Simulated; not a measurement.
## WO3 (P4/nmm): a band-gap study from LDA to G0W0 at the band limit

Wanted: the gap of WO3 (P4/nmm) by functionals, hybrids and G0W0, carried to the basis limit, with what remains uncertain.

Program: an electronic-structure code. Level of theory: density functionals, hybrids, G0W0, plane waves, PAW. Results are calculated unless marked as measured.

Most raw output is cut from this account.

The database entry behind the starting cell lists a temperature of 1200 K, so it need not match the best structure at ambient conditions.

In doubt: masses and optical values from hybrid runs of this build are listed as unsure (step 11), which bears on the screening that GW takes from such a start.

### Step 1. Set-up

It takes space group P4/nmm (No. 129, tetragonal). The conventional cell has a = 5.303 Å, b = 5.303 Å, c = 3.935 Å, α = 90.00°, β = 90.00°, γ = 90.00°. Nearest to W lie 6 O at 1.73 to 2.21 Å. Nearest to O lie 2 W at 1.89 Å. Nearest to O lie 2 W at 1.73 to 2.21 Å. Farther neighbours and most contacts between anions are not listed.

As a file:

```cif
data_structure
_symmetry_space_group_name_H-M 'P4/nmm:1'
_symmetry_Int_Tables_number 129
_cell_length_a 5.3031
_cell_length_b 5.3031
_cell_length_c 3.9348
_cell_angle_alpha 90.000
_cell_angle_beta 90.000
_cell_angle_gamma 90.000
_cell_volume 110.66
loop_
_atom_site_label
_atom_site_type_symbol
_atom_site_symmetry_multiplicity
_atom_site_Wyckoff_symbol
_atom_site_fract_x
_atom_site_fract_y
_atom_site_fract_z
_atom_site_occupancy
W1 W 2 c 0.50000 0.00000 0.93360 1
O1 O 4 d 0.25000 0.75000 0.00000 1
O2 O 2 c 0.50000 0.00000 0.49400 1
```

The cell and positions come from the Crystallography Open Database and are kept as given unless a step says otherwise. Spin-orbit coupling is left out unless a step names it. The default PAW set here is soft_2. Its files were made with PBE.

### Step 2. LDA bands

The cheap functional maps the bands first; the places of the edges decide which points the dearer methods must see.

This step: DFT, LDA, plane waves, PAW.

File input.yaml:

```yaml
crystal:
  lattice:
    - [5.3031, 0.0, 0.0]
    - [0.0, 5.3031, 0.0]
    - [0.0, 0.0, 3.9348]
  atoms:
    - { symbol: W, position: [0.5, 0.0, 0.9336] }
    - { symbol: W, position: [0.0, 0.5, 0.0664] }
    - { symbol: O, position: [0.25, 0.75, 0.0] }
    - { symbol: O, position: [0.75, 0.75, 0.0] }
    - { symbol: O, position: [0.75, 0.25, 0.0] }
    - { symbol: O, position: [0.25, 0.25, 0.0] }
    - { symbol: O, position: [0.5, 0.0, 0.494] }
    - { symbol: O, position: [0.0, 0.5, 0.506] }
kpoints:
  mp_grid: { grid: [4, 4, 6] }
  band_path:
    path:
      - [[0.0, 0.0, 0.0], [0.0, 0.5, 0.0], [0.5, 0.5, 0.0], [0.0, 0.0, 0.0], [0.0, 0.0, 0.5], [0.0, 0.5, 0.5], [0.5, 0.5, 0.5], [0.0, 0.0, 0.5]]
      - [[0.0, 0.5, 0.0], [0.0, 0.5, 0.5]]
      - [[0.5, 0.5, 0.0], [0.5, 0.5, 0.5]]
    npoints: 10
hamiltonian:
  xc: lda
scf:
  occupations: { method: fermi_dirac, width: 0.02 }
  n_extra_bands: 6
output:
  eigenvalues: true
  write_density: true
  write_potential: true
  elf: true
  volumetric_format: npy
```

On the command line:

```console
$ dft run input.yaml --threads 3 --pin off --max-ram 64512MiB --backend cuda --events-out ev --progress --plain --runs-dir out --devices 1 --max-vram 24GiB  # rebuilt from the run's record
```

Elapsed: 5.8 s, on 1 × NVIDIA H100 80GB HBM3 (shared by 3 runs) with 3 threads of AMD EPYC 7R13 (Zen 3), shared host; peak memory 1 GiB; 7.9 s of CPU time.

Numbers from this step:

| Property | Result |
| --- | --- |
| filled bands | 32 |
| gap | 0.5169 eV |
| valence top at | Z |
| conduction bottom at | Γ |
| least direct gap | 0.5244 eV |

The gap is indirect, with the least direct gap 0.008 eV higher.

The electronic bands at the labelled points (eV, zero at the top of the highest nominally filled band):

| point | band 29 | band 30 | band 31 | band 32 | band 33 | band 34 | band 35 | band 36 |
| --- | --- | --- | --- | --- | --- | --- | --- | --- |
| Γ | -1.25 | -1.16 | -1.16 | -0.01 | 0.52 | 1.54 | 1.54 | 4.93 |
| halfway | -1.78 | -1.64 | -1.18 | -0.29 | 1.73 | 2.05 | 2.23 | 4.37 |
| X | -2.02 | -2.02 | -0.82 | -0.82 | 3.12 | 3.12 | 3.46 | 3.46 |
| halfway | -1.81 | -1.81 | -1.33 | -1.33 | 2.20 | 2.20 | 3.75 | 3.75 |
| M | -1.65 | -1.65 | -1.48 | -1.48 | 1.69 | 1.69 | 4.06 | 4.06 |
| halfway | -1.65 | -1.53 | -1.43 | -0.71 | 1.62 | 2.55 | 3.32 | 3.32 |
| Γ | -1.25 | -1.16 | -1.16 | -0.01 | 0.52 | 1.54 | 1.54 | 4.93 |
| halfway | -1.18 | -1.00 | -1.00 | 0.00 | 0.52 | 2.76 | 2.76 | 5.22 |
| Z | -1.17 | -0.36 | -0.36 | 0.00 | 0.53 | 3.87 | 3.87 | 5.40 |
| halfway | -1.16 | -0.52 | -0.43 | -0.28 | 1.72 | 4.01 | 4.09 | 4.80 |
| R | -0.89 | -0.89 | -0.67 | -0.67 | 3.38 | 3.38 | 4.52 | 4.52 |
| halfway | -1.41 | -1.41 | -0.48 | -0.48 | 3.74 | 3.74 | 4.07 | 4.07 |
| A | -1.87 | -1.87 | -0.39 | -0.39 | 3.90 | 3.90 | 4.05 | 4.05 |
| halfway | -0.82 | -0.80 | -0.67 | -0.38 | 2.54 | 3.88 | 4.56 | 4.58 |
| Z | -1.17 | -0.36 | -0.36 | 0.00 | 0.53 | 3.87 | 3.87 | 5.40 |
| jump to X | -2.02 | -2.02 | -0.82 | -0.82 | 3.12 | 3.12 | 3.46 | 3.46 |
| halfway | -1.18 | -1.18 | -0.79 | -0.79 | 3.33 | 3.33 | 3.84 | 3.84 |
| R | -0.89 | -0.89 | -0.67 | -0.67 | 3.38 | 3.38 | 4.52 | 4.52 |
| jump to M | -1.65 | -1.65 | -1.48 | -1.48 | 1.69 | 1.69 | 4.06 | 4.06 |
| halfway | -1.71 | -1.71 | -1.01 | -1.01 | 2.84 | 2.84 | 4.05 | 4.05 |
| A | -1.87 | -1.87 | -0.39 | -0.39 | 3.90 | 3.90 | 4.05 | 4.05 |

ELF in the ac plane at fractional y = 0.000, with atoms of W and O within 0.2 Å of it. It is the smooth field of the valence electrons, not physical close to the nuclei.

Ten even steps from '_' (0.00) to '@' (0.81), each cell a mean:
```
______....++##..--%%::..______
________..==%%**####::..______
________..::==++++--..________
________::++######**==..______
______..==@@@@##%%@@##::______
______..==@@@@++**@@##::______
________::##@@@@@@@@++..______
__________--**%%##++..________
__________..::--::..__________
________....++####--....______
______....==%%**####::..______
```
Columns run along a (5.3 Å), rows up along c (3.9 Å). Atoms in or near the plane, at fractional coordinates: W at (0.50, 0.93), O at (0.50, 0.49).

Valence density in the ac plane at fractional y = 0.000, with atoms of W and O within 0.2 Å of it. It is the smooth field of the valence electrons, not physical close to the nuclei.

Ten even steps from '_' (0.0 e/Å³) to '@' (6.8 e/Å³), each cell a mean:
```
__________::****##++..________
__________..++##**--__________
____________::----..__________
____________..--::..__________
____________==##**::__________
__________..++@@%%::__________
____________::++==..__________
______________....____________
______________________________
____________::----..__________
__________..++####--__________
```
Columns run along a (5.3 Å), rows up along c (3.9 Å). Atoms in or near the plane, at fractional coordinates: W at (0.50, 0.93), O at (0.50, 0.49).

### Step 3. LDA+SOC

The many-body steps leave out spin-orbit coupling, so its effect is taken from a two-component run, with twice the bands.

This step: DFT, LDA with spin-orbit coupling, plane waves, PAW.

input.yaml, the sections that differ from step 2:

```yaml
kpoints:
  mp_grid: { grid: [4, 4, 6] }
  band_path:
    path:
      - [0.0, 0.0, 0.0]
      - [0.0, 0.5, 0.0]
      - [0.5, 0.5, 0.0]
      - [0.0, 0.0, 0.5]
      - [0.0, 0.5, 0.5]
      - [0.5, 0.5, 0.5]
    npoints: 1
scf:
  occupations: { method: fermi_dirac, width: 0.02 }
  n_extra_bands: 12
magnetization:
  noncollinear: true
  spin_orbit: true
# crystal, hamiltonian, output: as in step 2
```

Wall time 4.5 s (1 × NVIDIA H100 80GB HBM3 (shared by 3 runs) with 3 threads); peak memory 1.1 GiB.

This step gave:

```
gap                  : 0.4750 eV
valence top at       : Z
conduction bottom at : Γ
least direct gap     : 0.4828 eV
```

The gap stands −0.04 eV against LDA.

### Step 4. HSE06

The screened hybrid is the usual rung above semilocal functionals: a quarter of exact exchange, cut off beyond a few ångström.

This step: DFT, HSE06, plane waves, PAW.

input.yaml, as its differences from that of step 3:

```diff
@@ -15,3 +15,3 @@
 kpoints:
-  mp_grid: { grid: [4, 4, 6] }
+  mp_grid: { grid: [4, 4, 4] }
   band_path:
@@ -26,14 +26,7 @@
 hamiltonian:
-  xc: lda
+  xc: hse06
 scf:
-  occupations: { method: fermi_dirac, width: 0.02 }
-  n_extra_bands: 12
-magnetization:
-  noncollinear: true
-  spin_orbit: true
+  occupations: { method: fixed }
+  n_extra_bands: 6
 output:
   eigenvalues: true
-  write_density: true
-  write_potential: true
-  elf: true
-  volumetric_format: npy
```

Wall time 22 s (1 × NVIDIA H100 80GB HBM3 (shared by 3 runs) with 3 threads); peak memory 1.5 GiB.

This step gave:

| Quantity | Value |
| --- | --- |
| gap | 1.749 eV |
| valence top at | Z |
| conduction bottom at | Γ |
| least direct gap | 1.756 eV |

The gap stands +1.23 eV against LDA.

### Step 5. PBE0

PBE0 differs from HSE06 by long-range exchange, so the pair shows what that tail is worth.

This step: DFT, PBE0, plane waves, PAW.

input.yaml, as its differences from that of step 4:

```diff
@@ -26,3 +26,3 @@
 hamiltonian:
-  xc: hse06
+  xc: pbe0
 scf:
```

It took 30 s on 1 × NVIDIA H100 80GB HBM3 (shared by 3 runs) with 3 threads; peak memory 1.5 GiB.

Numbers from this step:

| Property | Result |
| --- | --- |
| gap | 2.477 eV |
| valence top at | Z |
| conduction bottom at | Γ |
| least direct gap | 2.484 eV |

The gap stands +1.96 eV against LDA.

### Step 6. Dielectric tensor

The response to a uniform field gives ε∞, a yardstick for the screening that GW builds on its mesh.

This step: dielectric response by perturbation theory, LDA, plane waves, PAW.

input.yaml, as its differences from that of step 5:

```diff
@@ -15,18 +15,7 @@
 kpoints:
-  mp_grid: { grid: [4, 4, 4] }
-  band_path:
-    path:
-      - [0.0, 0.0, 0.0]
-      - [0.0, 0.5, 0.0]
-      - [0.5, 0.5, 0.0]
-      - [0.0, 0.0, 0.5]
-      - [0.0, 0.5, 0.5]
-      - [0.5, 0.5, 0.5]
-    npoints: 1
+  mp_grid: { grid: [4, 4, 6] }
 hamiltonian:
-  xc: pbe0
+  xc: lda
 scf:
   occupations: { method: fixed }
-  n_extra_bands: 6
-output:
-  eigenvalues: true
+dielectric: {}
```

The job ended after 65 s (1 × NVIDIA H100 80GB HBM3 (shared by 3 runs) with 3 threads; peak memory 2.6 GiB; 2.1 min of CPU time).

Numbers from this step:

```
stated error of ε∞ : 0.046
```

One over ε∞ averages 0.16, under the quarter of exact exchange in PBE0, which by this rule of thumb may open the gap too far, though a start with so narrow a gap overstates ε∞.

High-frequency dielectric tensor:

```
7.74 0.00 0.00
0.00 7.74 0.00
0.00 0.00 4.58
```

### Step 7. G0W0, 4×4×4 mesh, 163 empty bands, screening to 75 eV

G0W0 replaces the xc potential by the self-energy, built once from these orbitals. Only a window of levels is corrected, while the sums run over the empty bands that the input names.

This step: G0W0 on LDA, plane waves, PAW.

input.yaml, as its differences from that of step 6:

```diff
@@ -15,3 +15,3 @@
 kpoints:
-  mp_grid: { grid: [4, 4, 6] }
+  mp_grid: { grid: [4, 4, 4] }
 hamiltonian:
@@ -20,2 +20,7 @@
   occupations: { method: fixed }
-dielectric: {}
+gw:
+  n_empty_bands: 163
+  ecut_chi: 75
+  qp_bands: [v2, c2]
+  qp_kpoints: band_edges
+  screening: { model: contour_deformation }
```

Wall time 11 s (1 × NVIDIA H100 80GB HBM3 (shared by 3 runs) with 3 threads); peak memory 1.3 GiB; 20 s of CPU time.

This step gave:

```
bands summed                                 : 195
RPA ε∞ on this mesh (eigenvalues)            : 4.726, 9.309, 9.309
plane waves in the screening matrix          : 161
G0W0 gap on the mesh                         : 1.479 eV
k of the valence top                         : 0, 0, -0.5
k of the conduction bottom                   : 0, 0, 0
starting gap on the mesh                     : 0.5165 eV
least direct G0W0 gap on the computed points : 1.488 eV
```

The gap on the mesh goes from 0.52 eV to 1.48 eV, a correction of +0.96 eV. Between the two edge states, bare exchange in place of the xc potential would open the gap by 9.71 eV, and correlation takes back 8.75 eV.

### Step 8. G0W0, 4×4×4 mesh, 461 empty bands, screening to 150 eV

Another rung: the empty bands reach about as high as the screening cutoff, so the two stay in balance.

input.yaml, as its differences from that of step 7:

```diff
@@ -21,4 +21,4 @@
 gw:
-  n_empty_bands: 163
-  ecut_chi: 75
+  n_empty_bands: 461
+  ecut_chi: 150
   qp_bands: [v2, c2]
```

It took 22 s on 1 × NVIDIA H100 80GB HBM3 (shared by 3 runs) with 3 threads; peak memory 2.1 GiB.

Numbers from this step:

* bands summed: 493
* RPA ε∞ on this mesh (eigenvalues): 4.659, 9.237, 9.237
* plane waves in the screening matrix: 479
* G0W0 gap on the mesh: 1.499 eV
* k of the valence top: 0, 0, -0.5
* k of the conduction bottom: 0, 0, 0
* starting gap on the mesh: 0.5165 eV
* least direct G0W0 gap on the computed points: 1.508 eV

Against the run with 4×4×4 mesh, 163 empty bands, screening to 75 eV, the gap moves by +0.02 eV.

### Step 9. G0W0, 4×4×4 mesh, 993 empty bands, screening to 250 eV

input.yaml, as its differences from that of step 8:

```diff
@@ -21,4 +21,4 @@
 gw:
-  n_empty_bands: 461
-  ecut_chi: 150
+  n_empty_bands: 993
+  ecut_chi: 250.0
   qp_bands: [v2, c2]
```

It took 86 s on 1 × NVIDIA H100 80GB HBM3 (shared by 3 runs) with 3 threads; peak memory 4.7 GiB; 2.8 min of CPU time.

This step gave:

```yaml
bands_summed: 1025
rpa_eps_infinity_on_this_mesh_eigenvalues: 4.645, 9.225, 9.225
plane_waves_in_the_screening_matrix: 979
q_points_in_the_mesh: 64
g0w0_gap_on_the_mesh: 1.571 eV
k_of_the_valence_top: 0, 0, -0.5
k_of_the_conduction_bottom: 0, 0, 0
starting_gap_on_the_mesh: 0.5165 eV
z_at_the_valence_top: 0.6902
z_at_the_conduction_bottom: 0.7713
least_direct_g0w0_gap_on_the_computed_points: 1.579 eV
```

Against the run with 4×4×4 mesh, 461 empty bands, screening to 150 eV, the gap moves by +0.07 eV.

Limits: finite bands, cutoff and mesh; no spin-orbit coupling; coarse k mesh. v1 is the top filled band, c1 the lowest empty one. Levels before and after the correction, in eV, zero at the valence-band top of each column:

|  | conduction bottom | valence top |
| --- | --- | --- |
| Kohn-Sham | 0.52 | 0.00 |
| G0W0 | 1.57 | 0.00 |

|  | level | occupation | energy (eV) |
| --- | --- | --- | --- |
| Kohn-Sham | Γ v2 | 2 | -1.164 |
| Kohn-Sham | Γ v1 | 2 | -0.008 |
| Kohn-Sham | Γ c1 | 0 | 0.516 |
| Kohn-Sham | Γ c2 | 0 | 1.539 |
| Kohn-Sham | (0 0 -0.5) v2 | 2 | -0.358 |
| Kohn-Sham | (0 0 -0.5) v1 | 2 | 0.000 |
| Kohn-Sham | (0 0 -0.5) c1 | 0 | 0.530 |
| Kohn-Sham | (0 0 -0.5) c2 | 0 | 3.874 |
| G0W0 | Γ v2 | 2 | -1.183 |
| G0W0 | Γ v1 | 2 | -0.008 |
| G0W0 | Γ c1 | 0 | 1.571 |
| G0W0 | Γ c2 | 0 | 2.708 |
| G0W0 | (0 0 -0.5) v2 | 2 | -0.434 |
| G0W0 | (0 0 -0.5) v1 | 2 | 0.000 |
| G0W0 | (0 0 -0.5) c1 | 0 | 1.585 |
| G0W0 | (0 0 -0.5) c2 | 0 | 5.101 |

How the two edges are built up, in eV (the quasiparticle level is the starting level plus Σx plus Σc less Vxc):

| run | edge | start | Σx | Σc | Vxc | Z | QP |
| --- | --- | --- | --- | --- | --- | --- | --- |
| 195 bands | valence top | 5.83 | -26.37 | 4.87 | -21.66 | 0.70 | 5.98 |
| 195 bands | conduction bottom | 6.34 | -15.50 | -3.88 | -20.50 | 0.78 | 7.46 |
| 493 bands | valence top | 5.83 | -26.37 | 4.54 | -21.66 | 0.70 | 5.66 |
| 493 bands | conduction bottom | 6.34 | -15.50 | -4.19 | -20.50 | 0.77 | 7.16 |
| 1025 bands | valence top | 5.83 | -26.37 | 4.34 | -21.66 | 0.69 | 5.45 |
| 1025 bands | conduction bottom | 6.34 | -15.50 | -4.32 | -20.50 | 0.77 | 7.02 |

### Step 10. G0W0@LDA, 2×2×4 mesh, 461 empty bands, screening to 150 eV

A second mesh at equal bands and cutoff isolates the sampling error. Bands and cutoff differ from the step before, so it is read against an earlier run that matches them.

input.yaml, as its differences from that of step 9:

```diff
@@ -15,3 +15,3 @@
 kpoints:
-  mp_grid: { grid: [4, 4, 4] }
+  mp_grid: { grid: [2, 2, 4] }
 hamiltonian:
@@ -21,4 +21,4 @@
 gw:
-  n_empty_bands: 993
-  ecut_chi: 250.0
+  n_empty_bands: 461
+  ecut_chi: 150
   qp_bands: [v2, c2]
```

Run time: 7.2 s. Hardware: 1 × NVIDIA H100 80GB HBM3 (shared by 3 runs) with 3 threads; peak memory 1.6 GiB; 12 s of CPU time.

This step gave:

| Item | Value |
| --- | --- |
| bands summed | 493 |
| RPA ε∞ on this mesh (eigenvalues) | 4.735, 20.54, 20.54 |
| plane waves in the screening matrix | 479 |
| G0W0 gap on the mesh | 1.250 eV |
| k of the valence top | 0, 0, -0.5 |
| k of the conduction bottom | 0, 0, 0 |
| starting gap on the mesh | 0.3768 eV |
| least direct G0W0 gap on the computed points | 1.259 eV |

Against the run with 4×4×4 mesh, 461 empty bands, screening to 150 eV, the gap moves by −0.25 eV, while the start moved by −0.14 eV.

### Step 11. G0W0@HSE06, 4×4×4 mesh, 993 empty bands, screening to 250 eV

The same correction from a different start measures what one shot leaves open. Bands and cutoff differ from the step before, so it is read against an earlier run that matches them.

This step: G0W0 on HSE06, plane waves, PAW.

input.yaml, as its differences from that of step 10:

```diff
@@ -15,5 +15,5 @@
 kpoints:
-  mp_grid: { grid: [2, 2, 4] }
+  mp_grid: { grid: [4, 4, 4] }
 hamiltonian:
-  xc: lda
+  xc: hse06
 scf:
@@ -21,4 +21,4 @@
 gw:
-  n_empty_bands: 461
-  ecut_chi: 150
+  n_empty_bands: 993
+  ecut_chi: 250.0
   qp_bands: [v2, c2]
```

It took 4.4 min on 1 × NVIDIA H100 80GB HBM3 (shared by 3 runs) with 3 threads; peak memory 4.8 GiB.

Numbers from this step:

```yaml
bands_summed: 1025
rpa_eps_infinity_on_this_mesh_eigenvalues: 3.665, 5.299, 5.299
plane_waves_in_the_screening_matrix: 979
g0w0_gap_on_the_mesh: 1.872 eV
k_of_the_valence_top: 0, 0, -0.5
k_of_the_conduction_bottom: 0, 0, 0
starting_gap_on_the_mesh: 1.749 eV
least_direct_g0w0_gap_on_the_computed_points: 1.881 eV
```

Against the run with 4×4×4 mesh, 993 empty bands, screening to 250 eV on LDA, the gap moves by +0.30 eV, while the start moved by +1.23 eV.

(Part 1 of 2 ends here.)

[Paths, hosts, dates, memory and timing lines, banners, echoed tables and standing remarks are left out of the program output.]

[Logs are printed without paths, hosts, clocks, repeated set-up lines and the standing remarks that a program may print on its own settings, such as how far it seeks lower states.]

[Runs of the session that timed out or met a known fault of the program may be left out.]

[Cells called generated may have been cut or substituted from an entry of the Crystallography Open Database or the Materials Project.]

[Hosts, paths, dates, database ids (printed as entryN), source tags and the programs' standing remarks are cut or masked in the printed files.]
